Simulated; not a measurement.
Records of electronic-structure calculations.

```json
{"subject": "MoSeS (model structure) sheet: optical absorption", "lattice_ang": [[3.2258, 0.0, -0.0], [1.6129, 2.7936, -0.0], [-0.0, -0.0, 30.1418]], "atoms": [["Mo", 0.3333, 0.3333, 0.3134], ["Se", 0.6667, 0.6667, 0.3726], ["S", 0.0, 0.0, 0.2624]], "method": "DFT, PBE, plane-wave PAW, default files, scalar-relativistic, independent-particle optical response without local fields (and 2 further levels or steps)", "program": "unnamed code", "settings_of_one_run": "response mesh 27×27×1, line width 0.2 eV, carrier damping 0.1 eV, cutoff 420 eV, Fermi-Dirac occupations, smearing width 0.05 eV, geometry relaxed", "cost": "3 runs, 1.9 min in all on 4 threads of Intel Xeon Platinum 8488C (Sapphire Rapids), shared host (the runs of this entry)", "notes": "Values taken over the cell’s volume include its vacuum. The program’s warnings: optics band completion and optics on partly filled bands. Bands touch or overlap by little at this level, so the carriers are few and their weight hangs on smearing, mesh and functional. The Fermi-Dirac width of 0.05 eV acts as an electron temperature of 580 K in the carriers’ term. The carriers’ damping of 0.1 eV is typed, not computed; it shapes the response at the lowest energies. The run has no spin polarisation; magnetic order or correlation, untested here, could change the spectrum.", "results": {"gap_on_the_path": "0 eV", "strongest_absorbance_peak": "5.36 eV", "peak_absorbance": "16.5 %"}}
```

[Logs are printed without paths, hosts, clocks, repeated set-up lines and the standing remarks that a program may print on its own settings, such as how far it seeks lower states.]

[Hosts, paths, dates, database ids (printed as entryN), source tags and the programs' standing remarks are cut or masked in the printed files.]
